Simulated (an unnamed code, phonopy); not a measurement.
## KI: free energy at 300 K against volume, fitted and tested on a withheld row

System: KI, 1 K and 1 I in the cell, space group Fm-3m. From the study “KI (Fm-3m): thermal expansion from first principles”.

Method: DFT LDA, scalar-relativistic, plane waves, PAW (unnamed code).

Computed values, one withheld:

| volume (Å³/atom) | free energy at 300 K (meV/atom) |
| --- | --- |
| 39.619 | 4.72 |
| 40.217 | 3.36 |
| 41.166 | 2.81 |
| 41.962 | ? |
| 42.773 | 5.74 |

**Question.** Fit the rows given and predict the free energy at 300 K at volume = 41.962 Å³/atom.

**Law.** Energy against volume follows the Birch–Murnaghan form, which is a polynomial in the Eulerian strain: second order (which fixes B′ at 4), a parabola in t = (V/41.166)^(−2/3) − 1. In symbols, E = c0 + c1 t + c2 t², with free energy at 300 K in meV/atom.

**Fit.** Least squares on 4 rows gives c0 = 2.8052, c1 = -22.5162 and c2 = 3727.35.

```
volume (Å³/atom)          t  computed    fit  computed − fit
          39.619   0.025865      4.72  4.716           0.004
          40.217    0.01567      3.36  3.368          -0.008
          41.166          0      2.81  2.805           0.005
          42.773  -0.025206      5.74  5.741          -0.001
```

The slope vanishes at t = 0.00302, so the minimum lies at V = 41.166 × (1 + t)^(−3/2) = 40.98 Å³/atom. There B = V d²E/dV² = (4/9)(1 + t)² (d²E/dt²) / V = 13 GPa.

**Prediction.** At volume = 41.962 Å³/atom, t = -0.012687, so the law predicts 3.691 meV/atom. The computed value is 3.71 meV/atom, 0.019 above the prediction. The row lies between fitted rows, so this is an interpolation.

Wall times in the study that this comes from, which may hold more runs than are used here (unnamed code, LDA, KI, 2 atoms), all on 8 threads of Arm Neoverse V1, shared host:

| run | k-mesh | cutoff | q-mesh | runs | wall time |
| --- | --- | --- | --- | --- | --- |
| SCF | 4×4×4 | 420 eV | – | 1 | 0.38 s |
| cell relaxation | 6×6×6 | 420 eV | – | 2 | 0.81 to 1.9 s each |
| cell relaxation | 8×8×8 | 420 eV | – | 1 | 1.9 s |
| DFPT phonons and thermal expansion | 8×8×8 | 487.2 eV | 1×1×1 | 1 | 54 s |
| DFPT phonons and thermal expansion | 8×8×8 | 487.2 eV | 4×4×4 | 1 | 12 min |

[Logs are printed without paths, hosts, clocks, repeated set-up lines and the standing remarks that a program may print on its own settings, such as how far it seeks lower states.]

[Hosts, paths, dates, database ids (printed as entryN), source tags and the programs' standing remarks are cut or masked in the printed files.]

[A step with changed settings may run another functional than the one named; its input shows which.]
